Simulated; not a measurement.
# HfSiO4 (Hafnon): band gap by G0W0 on PBE, part 3 of 3

Aim: the quasiparticle gap of HfSiO4 (Hafnon), starting from PBE.

PBE, then G0W0 on it, plane waves, PAW. Known limits of the many-body steps: finite bands, screening cutoff and k mesh; no spin-orbit coupling in G0W0.

So far. Step 2 (The PBE band structure): Over mesh and path the gap is 5.453 eV, from k = (0.046, 0.046, -0.046) to k = (0.200, 0.300, 0.200). The least direct gap found is 5.818 eV, at k = (0.167, 0.167, 0.167). On the 6×6×6 mesh alone the same run gives 5.467 eV, so that mesh misses an edge of PBE: 5.467 − 5.453 = +0.014 eV. The pressure in this cell is 8 GPa; the cell is kept.

In doubt: masses and optical values from hybrid runs of this build are listed as unsure (in some of the runs), which bears on the screening that GW takes from such a start.

### 4. Spin-orbit coupling in PBE

This run has two-component orbitals with spin-orbit coupling.

This step: DFT, PBE with spin-orbit coupling, plane waves, PAW; PAW set soft_1.

input.yaml

```yaml
crystal:
  lattice:
    - [-3.28625, 3.28625, 2.9816]
    - [3.28625, -3.28625, 2.9816]
    - [3.28625, 3.28625, -2.9816]
  atoms:
    - { symbol: Hf, position: [0.75, 0.25, 0.5] }
    - { symbol: Hf, position: [0.0, 0.0, 0.0] }
    - { symbol: Si, position: [0.25, 0.75, 0.5] }
    - { symbol: Si, position: [0.5, 0.5, 0.0] }
    - { symbol: O, position: [0.1353, 0.3198, 0.8155] }
    - { symbol: O, position: [0.0698, 0.7543, 0.6845] }
    - { symbol: O, position: [0.5043, 0.3198, 0.1845] }
    - { symbol: O, position: [0.0698, 0.3853, 0.3155] }
    - { symbol: O, position: [0.6147, 0.9302, 0.6845] }
    - { symbol: O, position: [0.6802, 0.8647, 0.1845] }
    - { symbol: O, position: [0.2457, 0.9302, 0.3155] }
    - { symbol: O, position: [0.6802, 0.4957, 0.8155] }
kpoints:
  mp_grid: { grid: [6, 6, 6] }
  band_path:
    path:
      - [0.0, 0.0, 0.0]
      - [0.0, 0.0, 0.5]
      - [-0.5, 0.5, 0.5]
      - [0.4557963, 0.4557963, -0.4557963]
      - [-0.4557963, 0.5442037, 0.4557963]
      - [0.25, 0.25, 0.25]
      - [0.0, 0.5, 0.0]
      - [0.04557963, 0.04557963, -0.04557963]
      - [0.2, 0.3, 0.2]
      - [0.1666666667, 0.1666666667, 0.1666666667]
    npoints: 1
hamiltonian:
  xc: pbe
  pseudopotentials: { kind: paw_fr, paw: { folder: soft_1 } }
scf:
  occupations: { method: fixed }
  n_extra_bands: 16
magnetization:
  noncollinear: true
  spin_orbit: true
output:
  eigenvalues: true
  forces: true
  stress: true
  write_density: true
  write_potential: true
  elf: true
  volumetric_format: npy
```

The run is started by

```bash
dft run input.yaml --threads 4 --pin off --max-ram 138240MiB --backend cuda --events-out ev --progress --plain --runs-dir out --devices 1 --max-vram 26GiB
```

Numbers of over 12 decimals in the logs are rounded to 6 here.

What it wrote:

```text
[...]
GPUs: using 1 of 1 available (devices: 1).
[...]
non-collinear run that drives no moment, with spin-orbit: no starting moment large enough to seed its density (crystal.atoms[].spin), no starting occupations that ask for one, no magnetisation constraint and no magnetic field, so the semilocal B_xc is pinned to zero
[...]
GPU FFT provider: cuFFT
GPU libraries: cuBLAS 13.8.2, cuFFT 12.4.0, cuSOLVER 12.3.4
Crystal: 12 atoms, lattice volume = 128.798 Å³
Basis set: ecut = 420 eV, 2513 PW (Γ), exchange–correlation on 80×80×80 points (8 copies of the dense FFT grid, shifted against one another)
Bands: 124, of which v1, the nominal top of the filled ones, is band 108 counted from 1 (107 counted from 0)
Symmetry: 16 space group operations + 16 with time reversal
[...]
k-points: 30 of 216
Projection manifold: j_resolved (fully-relativistic pseudo-atomic orbitals)
[...]
GPU buffer pool allocated for 64000 grid points (all kernels)
[...]
SCF iter   1: F=—  HF=-37318.280590 eV  |F-HF|=—  |Δ(HF+E_count)|=         —  Δρ=1.12e-1  dr2=2.36e1  dr2_m=0.00e0 (ungated)  ethr=3.10e-3  |M|=0.00e0 ∫|m|=0.00e0 μB  |m|>n=0.0e0 m-floor=0.0e0 τ_xc=0.0e0  β_m=0.30  ⟨swp⟩=5.0  Hψ=7855  notcnv=0  defer=334
[...]
spin=Noncollinear: Resta preconditioning applied to the charge; magnetization (m_x, m_y, m_z) channels mix plain (no charge-response kernel on spin).
[...]
site 10: m = (+0.0000, +0.0000, +0.0000) μB, |m| = 0.0000 μB  (R = 0.67 Å)
  site 11: m = (+0.0000, +0.0000, +0.0000) μB, |m| = 0.0000 μB  (R = 0.67 Å)
Free energy (F): -37310.648012 eV
[...]
Internal energy: -37310.648012 eV  (E = F + TS)
E sigma→0 (E₀):  -37310.648012 eV
Fermi energy:    9.437502 eV
[...]
--- Forces (eV/Å), atoms counted from 1 ---
  atom   1  Hf     0.00000000     0.00000000     0.00000000
  atom   2  Hf    -0.00000000     0.00000000    -0.00000000
  atom   3  Si    -0.00000000     0.00000000    -0.00000000
  atom   4  Si     0.00000000     0.00000000     0.00000000
  atom   5  O     -0.00000000    -0.28619378    -0.20666459
  atom   6  O      0.28619378     0.00000000    -0.20666459
  atom   7  O     -0.00000000     0.28619378    -0.20666459
  atom   8  O     -0.28619378    -0.00000000    -0.20666459
  atom   9  O      0.00000000     0.28619378     0.20666459
  atom  10  O      0.28619378     0.00000000     0.20666459
  atom  11  O     -0.00000000    -0.28619378     0.20666459
  atom  12  O     -0.28619378     0.00000000     0.20666459
  max |Σ_I F_I| component: 1.11e-16 eV/Å
--- Stress (GPa, compression-positive) ---
        7.197983       0.000000       0.000000
        0.000000       7.197983      -0.000000
        0.000000      -0.000000       8.047456
  P = ⅓ Tr σ = 7.4811 GPa (74.811 kbar)
--- Band table (eV; the first three rows and the last of 30) ---
  k-point 0: bands = [... 104 lower, 8.9409, 8.9409, 9.4375, 9.4375, 15.2749, 15.2749, 15.4727, 15.4727, ... 12 higher]
  k-point 1: bands = [... 104 lower, 8.9121, 8.9121, 9.3220, 9.3220, 15.1636, 15.1636, 15.2896, 15.2896, ... 12 higher]
  k-point 2: bands = [... 104 lower, 8.8473, 8.8473, 9.0518, 9.0518, 14.9700, 14.9700, 15.0222, 15.0222, ... 12 higher]
  k-point 29: bands = [... 104 lower, 8.5871, 8.5871, 8.5871, 8.5871, 15.6614, 15.6614, 15.6614, 15.6614, ... 12 higher]
[key lines of the parts left out:]
SCF converged after 10 iterations
Magnetization: |M| = 0.0000 μB,  M = (+0.0000, +0.0000, +0.0000) μB
```

The job ended after 16 s (1 × NVIDIA H100 80GB HBM3 (shared by 3 runs) with 4 threads of AMD EPYC 7R13 (Zen 3), shared host; peak memory 1.4 GiB; 24 s of CPU time).

This step gave:

```
pressure             : 7.481 GPa
gap                  : 5.447 eV
valence top at       : k = (0.046, 0.046, -0.046)
conduction bottom at : k = (0.200, 0.300, 0.200)
least direct gap     : 5.811 eV
```

Over mesh and listed points the gap is 5.447 eV, from k = (0.046, 0.046, -0.046) to k = (0.200, 0.300, 0.200). The least direct gap found is 5.811 eV, at k = (0.167, 0.167, 0.167). On the 6×6×6 mesh alone the same run gives 5.451 eV, so that mesh misses an edge of PBE+SOC: 5.451 − 5.447 = +0.004 eV. The pressure in this cell is 7 GPa; the cell is kept. PBE+SOC against PBE: 5.447 − 5.453 = −0.006 eV, with the same mesh, set of files (read in its fully relativistic form for the spin-orbit run) and cutoff, and both edges at the same k points. The spin-orbit run sees mesh and listed points alone, so its gap is an upper bound: the coupling can move an edge off these points, and the change over the zone, its sign included where it is small, is not known.

### 5. The runs together

Each gap is the least one over the points named; times are wall times on shared hosts, not benchmarks. A G0W0 time includes the run's own self-consistent start. Runs with listed points see these and the mesh alone, so an edge that moves elsewhere is missed. Rows marked * are further runs, not shown as steps, whose inputs differ from the G0W0 step on the same start in the columns given; solver thresholds can differ too.

```csv
level,mesh,"files, cutoff","bands summed, screening",points,gap (eV),valence top,conduction bottom,least direct gap (eV),time
PBE,6×6×6,"soft_1 PAW, 420 eV",-,mesh and path,5.453,"(0.046, 0.046, -0.046)","(0.200, 0.300, 0.200)",5.818,8.8 s
PBE+SOC,6×6×6,"soft_1 PAW, 420 eV",-,mesh and listed points,5.447,"(0.046, 0.046, -0.046)","(0.200, 0.300, 0.200)",5.811,16 s
G0W0@PBE*,4×4×4,"soft_1 PAW, 420 eV","170, 54 eV",12 of 13 irreducible mesh points,7.614,Γ,"(0.000, 0.000, -0.500)",7.980,14 s
G0W0@PBE*,4×4×4,"soft_1 PAW, 420 eV","382, 108 eV",12 of 13 irreducible mesh points,7.472,Γ,"(0.000, 0.000, -0.500)",7.966,27 s
G0W0@PBE,4×4×4,"soft_1 PAW, 420 eV","760, 180 eV",12 of 13 irreducible mesh points,7.555,Γ,"(0.000, 0.000, -0.500)",8.033,50 s
G0W0@PBE*,2×2×2,"soft_1 PAW, 420 eV","382, 108 eV",all 4 irreducible mesh points,7.467,Γ,"(0.000, 0.000, -0.500)",7.961,10 s
G0W0@PBE*,4×4×4,"soft_1 PAW, 420 eV","382, 108 eV, plasmon pole",12 of 13 irreducible mesh points,7.498,Γ,"(0.000, 0.000, -0.500)",8.004,33 s
```

### 6. Results

```yaml
pbe_gap_over_mesh_and_path: 5.453 eV, from k = (0.046, 0.046, -0.046) to k = (0.200, 0.300, 0.200)
g0w0_pbe_gap_over_12_of_13_irreducible_mesh_points: 7.555 eV, from k = Γ to k = (0.000, 0.000, -0.500)
pbe_soc_gap_over_mesh_and_listed_points: 5.447 eV
gw_settings: 4×4×4 mesh, 706 empty bands, screening to 180 eV, PAW set soft_1 files
known_limits: finite bands, screening cutoff and k mesh; no spin-orbit coupling in G0W0
```

What this shows: Over 12 of 13 irreducible mesh points the G0W0 gap is 7.555 eV, from k = Γ to k = (0.000, 0.000, -0.500). The PBE gap of this run on the mesh is 5.472 eV. The two states that bound the G0W0 gap lie that far apart at the start, so the correction of the gap is 7.555 − 5.472 = +2.083 eV. The valence state moves by 8.312 − 9.442 = −1.130 eV and the conduction state by 15.867 − 14.915 = +0.952 eV, on the run's own scale; with 170 bands the edge states move by −0.648 and +1.494 eV, so the split between the edges depends on the bands and cutoff. Over mesh and path, PBE puts the valence top at k = (0.046, 0.046, -0.046) and conduction bottom at k = (0.200, 0.300, 0.200), where no G0W0 correction was computed. The G0W0 gap over the whole zone is therefore not known from this run; at its settings it can only be equal to or under the 7.555 eV found, and no correction is carried over from another point. For the start itself the gap is 5.453 eV over mesh and path and 5.472 eV on the mesh of the G0W0 run, in runs that differ in mesh (6×6×6 and 4×4×4). From 170 bands and 54 eV to 760 bands and 180 eV the gap moves by 7.555 − 7.614 = −0.059 eV (rung by rung 7.614, 7.472, 7.555 eV); bands and screening cutoff rise together, so their parts are not told apart. The gap turns back along the series (7.614, 7.472, 7.555 eV), so no line is drawn and the limit is not known. With the 2×2×2 mesh in place of the 4×4×4 mesh and all else as in the G0W0@PBE row with 382 bands, the gap differs by 7.467 − 7.472 = −0.005 eV, and that of the start by 5.466 − 5.472 = −0.006 eV. With the plasmon pole model in place of the contour deformation model and all else as in the G0W0@PBE row with 382 bands, the gap differs by 7.498 − 7.472 = +0.026 eV. G0W0 on other starts in this series, not shown as steps and not all at these settings: 8.250 eV on HSE06 (4×4×4, soft_1 PAW, 382 bands, 108 eV) and 8.472 eV on PBE0 (4×4×4, soft_1 PAW, 382 bands, 108 eV). PBE+SOC against PBE: 5.447 − 5.453 = −0.006 eV, with the same mesh, set of files (read in its fully relativistic form for the spin-orbit run) and cutoff, and both edges at the same k points. The spin-orbit run sees mesh and listed points alone, so its gap is an upper bound: the coupling can move an edge off these points, and the change over the zone, its sign included where it is small, is not known. What spin-orbit coupling does to the G0W0 levels was not computed, so no sum with the G0W0 gap is formed. The G0W0 runs are scalar-relativistic. G0W0@PBE runs of this series with other atomic data on the same mesh, not shown as steps, give 7.468 eV (hard PAW, 930 eV, 382 bands, screening to 108 eV; the table's row with the same empty bands and screening cutoff has 7.472 eV); where bands and cutoffs differ too, the part of the files is not isolated.

[Paths, hosts, dates, memory and timing lines, banners, echoed tables and standing remarks are left out of the program output.]

[Logs are printed without paths, hosts, clocks, repeated set-up lines and the standing remarks that a program may print on its own settings, such as how far it seeks lower states.]

[Runs of the session that timed out or met a known fault of the program may be left out.]

[Cells called generated may have been cut or substituted from an entry of the Crystallography Open Database or the Materials Project.]

[Hosts, paths, dates, database ids (printed as entryN), source tags and the programs' standing remarks are cut or masked in the printed files.]

[Where an RPA ε∞ is given, it is that of the G0W0 mesh and is not shown converged in it. Names of k-points follow the symmetry that the program found, which can be lower than the space group named. Band edges on a path are those of the sampled points; other points can move an edge, and change direct to indirect where valleys lie close.]

[Hybrid gaps are those of their k-mesh and are not shown converged in it.]
